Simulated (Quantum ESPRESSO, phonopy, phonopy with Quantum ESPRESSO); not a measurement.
# Grüneisen parameters and expansion of CaF2 (Fm-3m), part 8 of 8

Wanted: mode Grüneisen parameters of CaF2 and a free-energy fit over volumes.

Experimental results on record:
- heat capacity C_P per formula unit 68.7 J/mol/K near room temperature (given in “High-Throughput Prediction of Finite-Temperature Properties using the Quasi-Harmonic Approximation”, 2016, arXiv:1603.06924)

Quantum ESPRESSO 7.5; DFT LDA, scalar-relativistic, plane waves, GBRV ultrasoft pseudopotentials.

So far. Step 24 (Phonons, V/V0 0.97): The time given is that of the 2 pw.x runs on displaced cells behind this step. Step 25 (Ground state at this cell, V/V0 1.05): The run ends at a pressure of -4.44 GPa.

## 26. Zone-centre response

In a polar crystal the Born charges and ε∞ give the long-range dipole term that a finite supercell misses. They are those of this k-mesh and were not tested on a denser one; where the gap is small they converge slowly, and the LO modes with them.

ph.in

```
phonons
&inputph
   prefix = 'x'
   outdir = './tmp'
   fildyn = 'x.dyn'
   tr2_ph = 1.0d-18
   epsil = .true.
/
0.000000000 0.000000000 0.000000000
```

scf.in

```
&control
   calculation = 'scf'
   prefix = 'x'
   outdir = './tmp'
   pseudo_dir = './pseudo'
   tprnfor = .true.
   tstress = .true.
/
&system
   ibrav = 0
   nat = 3
   ntyp = 2
   ecutwfc = 45.0
   ecutrho = 270.0
   occupations = 'fixed'
   nbnd = 14
/
&electrons
   conv_thr = 1.0d-12
   mixing_beta = 0.7
   electron_maxstep = 100
/
ATOMIC_SPECIES
 Ca     40.0780  Ca.upf
 F      18.9984  F.upf
CELL_PARAMETERS angstrom
     0.000000000    2.706694346    2.706694346
     2.706694346    0.000000000    2.706694346
     2.706694346    2.706694346    0.000000000
ATOMIC_POSITIONS crystal
 Ca     0.000000000   0.000000000   0.000000000
 F      0.250000000   0.250000000   0.250000000
 F      0.750000000   0.750000000   0.750000000
K_POINTS automatic
 8 8 8 0 0 0
```

Command:

```sh
$ OMP_NUM_THREADS=1 mpirun -n 8 ph.x -nk 8 -in ph.in > ph.out
```

The program printed:

```text
[banner, memory and clock lines left out]
Program PHONON v.7.5

     ./tmp/x.save/

     IMPORTANT: XC functional enforced from input :
     Exchange-correlation= PZ
                           (   1   1   0   0   0   0   0)
     Any further DFT definition will be discarded
     Please, verify this is what you really want

     G-vector sticks info

     Check: negative core charge=   -0.000002
     Reading collected, re-writing distributed wavefunctions in ./tmp/

     Number and degeneracy of irreps per q-point
       N         xq(1)         xq(2)         xq(3)   N irreps
[...]
freq (    1) =      -0.354156 [THz] =     -11.813371 [cm-1]
     freq (    2) =      -0.354156 [THz] =     -11.813371 [cm-1]
     freq (    3) =      -0.354156 [THz] =     -11.813371 [cm-1]
[...]
freq (    8) =       9.364548 [THz] =     312.367703 [cm-1]
     freq (    9) =       9.364548 [THz] =     312.367703 [cm-1]
 **************************************************************************

     Mode symmetry, O_h (m-3m)  point group:

     freq (   1-   3) =        -11.8  [cm-1]   --> T_1u G_15  G_4- I
     freq (   4-   6) =        243.7  [cm-1]   --> T_1u G_15  G_4- I
     freq (   7-   9) =        312.4  [cm-1]   --> T_2g G_25' G_5+ R
```

It took 47 s on 8 MPI ranks of Intel Xeon at 2.70GHz, shared host.

ε∞:

```
2.33 0.00 0.00
0.00 2.33 0.00
0.00 0.00 2.33
```

The Born charges sum to zero within 0.0011 e; the rest is removed before use. Acoustic frequencies in this log differ from zero by the error of the sum rule, which ph.x does not impose.

## 27. A displaced supercell

One atom (for the harmonic constants) or a pair of atoms (for the cubic ones) is moved by a few hundredths of an ångström; the forces on all atoms give a column of force constants. The threshold is tight because the forces are small.

System of this step: CaF2. The structure is orthorhombic, space group Imm2 (No. 44). The conventional cell has a = 7.656 Å, b = 10.827 Å, c = 7.656 Å, α = 90.00°, β = 90.00°, γ = 90.00°. Nearest to Ca lie 8 F at 2.33 to 2.36 Å. Ca has 8 F at 2.34 Å nearest. Nearest to Ca lie 8 F at 2.34 Å. Nearest to F lie 4 Ca at 2.33 to 2.34 Å. Farther neighbours and most contacts between anions are not listed.

disp-00001.in

```
&control
   calculation = 'scf'
   prefix = 'x'
   outdir = './tmp'
   pseudo_dir = './pseudo'
   tprnfor = .true.
   disk_io = 'none'
/
&system
   ibrav = 0
   nat = 24
   ntyp = 2
   ecutwfc = 45.0
   ecutrho = 270.0
   occupations = 'fixed'
   nbnd = 98
/
&electrons
   conv_thr = 1.0d-11
   mixing_beta = 0.7
   electron_maxstep = 100
/
ATOMIC_SPECIES
 Ca     40.0780  Ca.upf
 F      18.9984  F.upf
CELL_PARAMETERS angstrom
     0.000000000    5.413388692    5.413388692
     5.413388692    0.000000000    5.413388692
     5.413388692    5.413388692    0.000000000
ATOMIC_POSITIONS crystal
 Ca     0.002612437   0.000000000   0.000000000
 Ca     0.500000000   0.000000000   0.000000000
 Ca     0.000000000   0.500000000   0.000000000
 Ca     0.500000000   0.500000000   0.000000000
 Ca     0.000000000   0.000000000   0.500000000
 Ca     0.500000000   0.000000000   0.500000000
 Ca     0.000000000   0.500000000   0.500000000
 Ca     0.500000000   0.500000000   0.500000000
 F      0.125000000   0.125000000   0.125000000
 F      0.625000000   0.125000000   0.125000000
 F      0.125000000   0.625000000   0.125000000
 F      0.625000000   0.625000000   0.125000000
 F      0.125000000   0.125000000   0.625000000
 F      0.625000000   0.125000000   0.625000000
 F      0.125000000   0.625000000   0.625000000
 F      0.625000000   0.625000000   0.625000000
 F      0.375000000   0.375000000   0.375000000
 F      0.875000000   0.375000000   0.375000000
 F      0.375000000   0.875000000   0.375000000
 F      0.875000000   0.875000000   0.375000000
 F      0.375000000   0.375000000   0.875000000
 F      0.875000000   0.375000000   0.875000000
 F      0.375000000   0.875000000   0.875000000
 F      0.875000000   0.875000000   0.875000000
K_POINTS automatic
 3 3 3 0 0 0
```

Command:

```sh
$ OMP_NUM_THREADS=1 mpirun -n 4 pw.x -nk 4 -in disp-00001.in > disp-00001.out
```

The program printed:

```text
[banner, memory and clock lines left out]
Program PWSCF v.7.5

     Message from routine setup:
     using ibrav=0 with symmetry is DISCOURAGED, use correct ibrav instead

     G-vector sticks info

     bravais-lattice index     =            0
     lattice parameter (alat)  =      14.4672  a.u.
     unit-cell volume          =    2141.0866 (a.u.)^3
     number of atoms/cell      =           24
     number of atomic types    =            2
     number of electrons       =       192.00
[...]
atom    1 type  1   force =     0.00000000   -0.00414862   -0.00414862
     atom    2 type  1   force =     0.00000000    0.00155434    0.00155434
     atom    3 type  1   force =     0.00084001   -0.00055722    0.00071418
[...]
atom   23 type  2   force =    -0.00009927    0.00045598    0.00045598
     atom   24 type  2   force =     0.00001815    0.00036975    0.00036975

     Total force =     0.006942     Total SCF correction =     0.000001
     Message from routine punch:
     Nothing written, as per user request (disk_io='none')
[key lines of the parts left out:]
!    total energy              =   -1380.73909714 Ry
convergence has been achieved in  14 iterations
```

The job ended after 1.9 min (4 MPI ranks).

## 28. Lattice dynamics at this volume, V/V0 1.05

This step: DFT LDA, scalar-relativistic, plane waves, GBRV ultrasoft pseudopotentials (phonopy with Quantum ESPRESSO 4.10.0 / 7.5).

It took 2.8 min on 8 threads; 19 min of CPU time.

No mode is imaginary beyond numerical noise along the path. The highest zone-centre mode (no LO–TO term) moved by -7.8 % for a volume change of +5.0 %.

The time given is that of the 2 pw.x runs on displaced cells behind this step.

## 29. How the modes move with volume

This step: DFT LDA, scalar-relativistic, plane waves, GBRV ultrasoft pseudopotentials (phonopy 4.10.0).

This step gave:

| Quantity | Value |
| --- | --- |
| share of modes with a negative Grüneisen parameter | 0 |

Mean Grüneisen, by row:

```csv
T (K),heat-capacity-weighted mean,root mean square
50,1.448,1.586
100,1.686,1.79
200,1.731,1.816
300,1.734,1.814
500,1.733,1.812
800,1.733,1.811
```

Table of mean mode Grueneisen parameter by wavenumber:

```csv
wavenumber (cm⁻¹),mean mode Grueneisen parameter
8,-
24,0.773
40,1.57
57,1.11
73,1.17
89,1.32
105,0.995
122,1.13
138,1.03
154,0.966
170,1.53
186,1.9
202,1.91
219,2.06
235,1.95
251,1.95
267,2.04
283,2.04
300,2.03
316,1.97
332,1.84
348,1.71
364,1.49
381,1.36
397,1.25
413,1.22
429,1.19
445,1.17
462,1.16
478,1.16
```

Volume series, by row:

```csv
V/V0,V (Å³/atom),pressure (GPa),E - E0 (meV/atom),gap (eV),zero-point energy (meV/atom),lowest on the path (cm⁻¹),highest at Gamma without the LO-TO term (cm⁻¹)
0.97,12.21,3.308,3.928,7.546,52.9,0,356.4
0.985,12.4,1.58,0.976,7.45,51.55,0,347.7
1,12.59,-0.009,0,7.356,50.22,0,339.2
1.015,12.78,-1.471,0.848,7.264,48.93,0,331
1.03,12.97,-2.816,3.315,7.175,47.65,0,323
1.05,13.22,-4.443,8.949,7.06,46,0,312.7
```

Optical frequency at Gamma without the LO-TO term against V/V0:

```csv
V/V0,mode 4 (cm⁻¹),mode 7 (cm⁻¹)
0.9700,301,356
0.9850,290,348
1.0000,279,339
1.0150,268,331
1.0300,258,323
1.0500,244,313
```

Grüneisen at points, by row:

```csv
point,branch,frequency (cm⁻¹),mode Grüneisen parameter
Γ,4,278.9,2.57
Γ,6,339.2,1.64
Γ,9,487.4,1.15
X,1,159.6,3.51
X,2,198.2,1.07
X,4,202.1,2.71
X,6,334.8,1.23
X,7,350.8,1.96
X,9,405.3,1.28
U,1,174.4,3.12
U,2,189.1,0.96
U,3,223.6,2.38
U,4,230.8,1.9
U,5,250.7,1.45
U,6,303.3,1.6
U,7,340.9,2.07
U,8,345.9,1.61
U,9,388.7,1.37
K,1,174.4,3.12
K,2,189.1,0.96
K,3,223.6,2.38
K,4,230.8,1.9
K,5,250.7,1.45
K,6,303.3,1.6
K,7,340.9,2.07
K,8,345.9,1.61
K,9,388.7,1.37
L,1,146.3,0.49
L,3,276.2,2.71
L,4,294.1,1.82
L,6,302.5,2.47
L,8,349.7,1.4
L,9,354.5,0.6
W,1,179.8,3.1
W,2,191,2.8
W,3,213.7,1.5
W,4,259.3,0.69
W,6,300.2,2.44
W,8,374.2,1.65
W,9,376.2,1.37
```

## 30. Quasi-harmonic fit by phonopy

This step gave:

```
volume expansion coefficient at 300 K : 56.24 1e-6/K
isothermal bulk modulus at 300 K      : 90.76 GPa
C_P at 300 K                          : 22.43 J/mol-atom/K
Grüneisen parameter at 300 K          : 1.816
```

Energy (each curve on its own zero) against volume; values in meV/atom:

```csv
volume (Å³/atom),static,F at 0 K,F at 300 K,F at 900 K
12.213,3.93,7.29,9.83,19.6
12.402,0.98,2.98,4.59,10.7
12.590,0,0.68,1.31,3.58
12.779,0.85,0.23,-0.15,-1.76
12.968,3.32,1.42,-0.03,-5.61
13.220,8.95,5.41,2.46,-8.48
```

Phonopy-qha, vinet fit of F(V) at each temperature; no electronic free energy. Qha vinet, by row:

```csv
T (K),fitted volume (Å³/atom),alpha_V (1e-6/K),B_T (GPa),C_P (J/mol-atom/K),Grueneisen
75,12.74,12.73,97.54,5.442,1.725
100,12.74,21.75,97.08,9.228,1.744
125,12.75,29.86,96.47,12.54,1.766
150,12.76,36.46,95.76,15.18,1.78
175,12.78,41.67,95,17.22,1.789
200,12.79,45.8,94.2,18.8,1.796
225,12.8,49.14,93.36,20.03,1.802
250,12.82,51.89,92.51,21,1.807
275,12.84,54.22,91.64,21.79,1.812
300,12.86,56.24,90.76,22.43,1.816
325,12.87,58.02,89.87,22.97,1.821
350,12.89,59.64,88.97,23.43,1.827
375,12.91,61.13,88.06,23.82,1.832
400,12.93,62.53,87.15,24.17,1.837
425,12.95,63.86,86.23,24.48,1.843
450,12.97,65.14,85.3,24.77,1.848
475,12.99,66.38,84.36,25.02,1.854
500,13.02,67.6,83.42,25.27,1.86
525,13.04,68.8,82.47,25.49,1.866
550,13.06,70,81.52,25.71,1.872
575,13.08,71.2,80.56,25.92,1.879
```

Table of volume expansion coefficient, phonopy-qha, Vinet by temperature:

```csv
temperature (K),"volume expansion coefficient, phonopy-qha, Vinet (1e-6/K)"
75,12.7
100,21.8
125,29.9
150,36.5
175,41.7
200,45.8
225,49.1
250,51.9
275,54.2
300,56.2
325,58.0
350,59.6
375,61.1
400,62.5
425,63.9
450,65.1
475,66.4
500,67.6
525,68.8
550,70
575,71.2
```

The fit gives a volume expansion of 56.2 × 10⁻⁶/K at 300 K.

## 31. Summary of results

```json
{
  "volume expansion coefficient at 300 K": "56.24 1e-6/K",
  "isothermal bulk modulus at 300 K": "90.76 GPa",
  "C_P at 300 K": "22.43 J/mol-atom/K",
  "Grüneisen parameter at 300 K": "1.816",
  "mean mode Grüneisen parameter at 300 K": "1.73"
}
```

Near room temperature CaF2 expands by 56.2 × 10⁻⁶/K in volume by LDA, with C_P = 22.4 J/(mol K) per mole of atoms and B_T = 90.8 GPa. The q-mesh is coarse, and the expansion can converge slowly with it. The table stops at 575 K because beyond it the fitted volume comes within 1 % of the largest computed cell, where the fit loses its support. C_P at room temperature is 90 % of the classical 3R an atom, so the stiffest modes are still partly frozen out. A measured heat capacity per formula unit near room temperature is 68.7 J/mol/K (arXiv:1603.06924); the calculated 67.3 J/mol/K differs by -2 %. The heat-capacity-weighted Grüneisen parameter goes from 1.45 at 50 K to 1.73 at 800 K. Weighting γ by the density of states and each mode's heat capacity at 300 K, modes below 160 cm⁻¹ give about 7 % of the sum of γC that drives the expansion, those up to 330 cm⁻¹ 72 % and the rest 22 %. Among the labelled points γ is largest for branch 1 at X (160 cm⁻¹, 3.5) and smallest for branch 1 at L (146 cm⁻¹, 0.49). The supercell is small: only its own wavevectors are exact, and branches between them are interpolated and can be misplaced.

[Logs are printed without paths, hosts, clocks, repeated set-up lines and the standing remarks that a program may print on its own settings, such as how far it seeks lower states.]

[Hosts, paths, dates, database ids (printed as entryN), source tags and the programs' standing remarks are cut or masked in the printed files.]

[A step with changed settings may run another functional than the one named; its input shows which.]

[Of the runs on displaced cells, only some may be shown.]
